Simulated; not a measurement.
# HgS (Cinnabar): the gap up the ladder of methods, part 2 of 2

Wanted: a ladder of band gaps for HgS (Cinnabar), from density functionals to G0W0.

Density functionals, hybrids and G0W0, plane waves, PAW. Known limits of the many-body steps: finite bands, screening cutoff and k mesh; no spin-orbit coupling in G0W0; d shells not analysed.

So far. Step 10 (G0W0@HSE06, 6×6×2 mesh, 421 empty bands, screening to …): Over 13 of 14 irreducible mesh points the G0W0 gap is 2.670 eV, direct, at k = Γ. The HSE06 gap of this run on the mesh is 2.305 eV. The two states that bound the G0W0 gap lie that far apart at the start, so the correction of the gap is 2.670 − 2.305 = +0.365 eV.

In doubt: masses and optical values from hybrid runs of this build are listed as unsure (steps 10, 11), which bears on the screening that GW takes from such a start.

**12. Gap and time by level**

Each gap is the least one over the points named; times are wall times on shared hosts, not benchmarks. A G0W0 time includes the run's own self-consistent start. Runs with listed points see these and the mesh alone, so an edge that moves elsewhere is missed. Rows marked * are further runs, not shown as steps, whose inputs differ from the G0W0 step on the same start in the columns given; solver thresholds can differ too.

```tsv
level	mesh	files, cutoff	bands summed, screening	points	gap (eV)	valence top	conduction bottom	least direct gap (eV)	time
LDA	6×6×4	soft_2 PAW, 420 eV	-	mesh and listed points	1.286	(0.000, 0.000, 0.300)	Γ	1.320	4.2 s
PBEsol	6×6×4	soft_2 PAW, 420 eV	-	mesh and listed points	1.347	(0.000, 0.000, 0.300)	Γ	1.382	4.7 s
PBE	6×6×4	soft_2 PAW, 420 eV	-	mesh and path	1.414	(0.000, 0.000, 0.300)	Γ	1.448	6.9 s
PBE+SOC	6×6×4	soft_2 PAW, 420 eV	-	mesh and listed points	1.404	(0.000, 0.000, 0.300)	Γ	1.447	11 s
HSE06	6×6×2	soft_2 PAW, 420 eV	-	mesh and listed points	2.275	(0.000, 0.000, 0.300)	Γ	2.305	33 s
PBE0	6×6×2	soft_2 PAW, 420 eV	-	mesh and listed points	2.938	(0.000, 0.000, 0.300)	Γ	2.970	25 s
DDH-PBE0	6×6×2	soft_2 PAW, 420 eV	-	mesh and listed points	2.116	(0.000, 0.000, 0.300)	Γ	2.149	82 s
G0W0@PBE*	6×6×2	soft_2 PAW, 420 eV	188, 60 eV	13 of 14 irreducible mesh points	2.199	Γ	Γ	2.199	20 s
G0W0@PBE*	6×6×2	soft_2 PAW, 420 eV	460, 120 eV	13 of 14 irreducible mesh points	2.225	Γ	Γ	2.225	41 s
G0W0@PBE	6×6×2	soft_2 PAW, 420 eV	946, 200 eV	13 of 14 irreducible mesh points	2.235	Γ	Γ	2.235	2.7 min
G0W0@HSE06	6×6×2	soft_2 PAW, 420 eV	460, 120 eV	13 of 14 irreducible mesh points	2.670	Γ	Γ	2.670	80 s
G0W0@PBE0	6×6×2	soft_2 PAW, 420 eV	460, 120 eV	13 of 14 irreducible mesh points	2.846	Γ	Γ	2.846	79 s
```

**13. Outcome**

```yaml
lda_over_mesh_and_listed_points: 1.286 eV
pbesol_over_mesh_and_listed_points: 1.347 eV
pbe_over_mesh_and_path: 1.414 eV
pbe_soc_over_mesh_and_listed_points: 1.404 eV
hse06_over_mesh_and_listed_points: 2.275 eV
pbe0_over_mesh_and_listed_points: 2.938 eV
ddh_pbe0_over_mesh_and_listed_points: 2.116 eV
g0w0_pbe_946_bands_6x6x2_over_13_of_14_irreducible_mesh_points: 2.235 eV
g0w0_hse06_over_13_of_14_irreducible_mesh_points: 2.670 eV
g0w0_pbe0_over_13_of_14_irreducible_mesh_points: 2.846 eV
known_limits: finite bands, screening cutoff and k mesh; no spin-orbit coupling in G0W0; d shells not analysed
```

**Reading.** The rows run from 1.286 eV (LDA) to 2.938 eV (PBE0). They differ in mesh, bands and screening cutoff of G0W0 and the points over which the gap was sought as well as in level, so only pairs that share these are like for like. PBEsol against LDA: 1.347 − 1.286 = +0.061 eV, with the same mesh, files and cutoff, and both edges at the same k points. PBE against PBEsol: 1.414 − 1.347 = +0.067 eV, with the same mesh, files and cutoff, and both edges at the same k points. PBE+SOC against PBE: 1.404 − 1.414 = −0.010 eV, with the same mesh, set of files (read in its fully relativistic form for the spin-orbit run) and cutoff, and both edges at the same k points. The spin-orbit run sees mesh and listed points alone, so its gap is an upper bound: the coupling can move an edge off these points, the more so as this crystal has no centre of inversion, and the change over the zone, its sign included where it is small, is not known. PBE0 against HSE06: 2.938 − 2.275 = +0.663 eV, with the same mesh, files and cutoff, and both edges at the same k points. DDH-PBE0 against PBE0: 2.116 − 2.938 = −0.822 eV, with the same mesh, files and cutoff, and both edges at the same k points. G0W0@HSE06 against G0W0@PBE with 460 bands: 2.670 − 2.225 = +0.445 eV, with the same mesh, files and cutoffs, and both edges at the same k points. G0W0@PBE0 against G0W0@HSE06 with 460 bands: 2.846 − 2.670 = +0.176 eV, with the same mesh, files and cutoffs, and both edges at the same k points. The dielectric-dependent hybrid took 0.119 of exact exchange, against 0.25 in PBE0. G0W0@PBE (946 bands, 6×6×2) moves the gap of its own start on the mesh by 2.235 − 1.448 = +0.787 eV, between the same two levels. Over mesh and path, PBE puts the valence top at k = (0.000, 0.000, 0.300), where no G0W0 correction was computed. The G0W0 gap over the whole zone is therefore not known from this run; at its settings it can only be equal to or under the 2.235 eV found, and no correction is carried over from another point. For the start itself the gap is 1.414 eV over mesh and path and 1.448 eV on the mesh of the G0W0 run, in runs that differ in mesh (6×6×4 and 6×6×2). G0W0@HSE06 moves the gap of its own start on the mesh by 2.670 − 2.305 = +0.365 eV, between the same two levels. Over mesh and listed points, HSE06 puts the valence top at k = (0.000, 0.000, 0.300), where no G0W0 correction was computed. The G0W0 gap over the whole zone is therefore not known from this run; at its settings it can only be equal to or under the 2.670 eV found, and no correction is carried over from another point. For the start itself the gap is 2.275 eV over mesh and listed points and 2.305 eV on the mesh of the G0W0 run. G0W0@PBE0 moves the gap of its own start on the mesh by 2.846 − 2.970 = −0.124 eV, between the same two levels. Over mesh and listed points, PBE0 puts the valence top at k = (0.000, 0.000, 0.300), where no G0W0 correction was computed. The G0W0 gap over the whole zone is therefore not known from this run; at its settings it can only be equal to or under the 2.846 eV found, and no correction is carried over from another point. For the start itself the gap is 2.938 eV over mesh and listed points and 2.970 eV on the mesh of the G0W0 run. What spin-orbit coupling does to the G0W0 levels was not computed, so no sum with the G0W0 gap is formed. For G0W0@PBE: from 188 bands and 60 eV to 946 bands and 200 eV the gap moves by 2.235 − 2.199 = +0.036 eV (rung by rung 2.199, 2.225, 2.235 eV); bands and screening cutoff rise together, so their parts are not told apart. A line in one over the bands through the two highest rungs gives 2.235 + (2.235 − 2.225) × 460 / (946 − 460) = 2.244 eV, and through the pair below 2.225 + (2.225 − 2.199) × 188 / (460 − 188) = 2.243 eV. The two agree within 0.03 eV and the same two states bound the gap in each rung, so 2.244 eV is taken as an estimate of the limit on this mesh. The other G0W0 rows are shown at one basis each (460 bands), so their distance from the limit is not known here. For G0W0@PBE0: the program's warnings for this run: coarse exchange mesh. The G0W0 runs are scalar-relativistic. One-shot GW is known to converge slowly in bands for compounds with shallow d shells. The cell holds Hg; the filling of the d shell and its place against the gap were not analysed here. No pair of G0W0 runs that differ in the mesh alone is shown (6×6×2 is a supercell whose nearest images lie 19 Å apart), so the error from the mesh is not known here. G0W0@PBE runs of this series with other atomic data on the same mesh, not shown as steps, give 2.218 eV (hard PAW, 690 eV, 460 bands, screening to 120 eV; the table's row with the same empty bands and screening cutoff has 2.225 eV); where bands and cutoffs differ too, the part of the files is not isolated.

Wall times in the study that this comes from, which may hold more runs than are used here (HgS, 6 atoms), all on 1 × NVIDIA H100 80GB HBM3 (shared by up to 6 runs) with 3 threads of AMD EPYC 7R13 (Zen 3), shared host:

| run | level | k-mesh | cutoff | empty bands | screening cutoff | frequencies | wall time |
| --- | --- | --- | --- | --- | --- | --- | --- |
| SCF and bands | PBE | 6×6×4 | 420 eV | – | – | – | 6.9 s |
| G0W0 | PBE | 6×6×2 | 420 eV | 907 | 200 eV | contour deformation | 2.7 min |
| SCF and bands | HSE06 | 6×6×2 | 420 eV | – | – | – | 33 s |
| SCF and bands | PBE, spin-orbit | 6×6×4 | 420 eV | – | – | – | 11 s |
| G0W0 | PBE | 6×6×2 | 420 eV | 149 | 60 eV | contour deformation | 20 s |
| G0W0 | PBE | 6×6×2 | 420 eV | 421 | 120 eV | contour deformation | 41 s |
| G0W0 | HSE06 | 6×6×2 | 420 eV | 421 | 120 eV | contour deformation | 80 s |
| G0W0 | PBE | 6×6×2 | 690 eV | 421 | 120 eV | contour deformation | 89 s |
| SCF and bands | PBE0 | 6×6×2 | 420 eV | – | – | – | 25 s |
| SCF and bands | LDA | 6×6×4 | 420 eV | – | – | – | 4.2 s |
| SCF and bands | PBEsol | 6×6×4 | 420 eV | – | – | – | 4.7 s |
| G0W0 | PBE0 | 6×6×2 | 420 eV | 421 | 120 eV | contour deformation | 79 s |
| SCF and bands | dielectric-dependent PBE0 | 6×6×2 | 420 eV | – | – | – | 82 s |

[Paths, hosts, dates, memory and timing lines, banners, echoed tables and standing remarks are left out of the program output.]

[Logs are printed without paths, hosts, clocks, repeated set-up lines and the standing remarks that a program may print on its own settings, such as how far it seeks lower states.]

[Runs of the session that timed out or met a known fault of the program may be left out.]

[Cells called generated may have been cut or substituted from an entry of the Crystallography Open Database or the Materials Project.]

[Hosts, paths, dates, database ids (printed as entryN), source tags and the programs' standing remarks are cut or masked in the printed files.]

[Where an RPA ε∞ is given, it is that of the G0W0 mesh and is not shown converged in it. Names of k-points follow the symmetry that the program found, which can be lower than the space group named. Band edges on a path are those of the sampled points; other points can move an edge, and change direct to indirect where valleys lie close.]

[Hybrid gaps are those of their k-mesh and are not shown converged in it.]
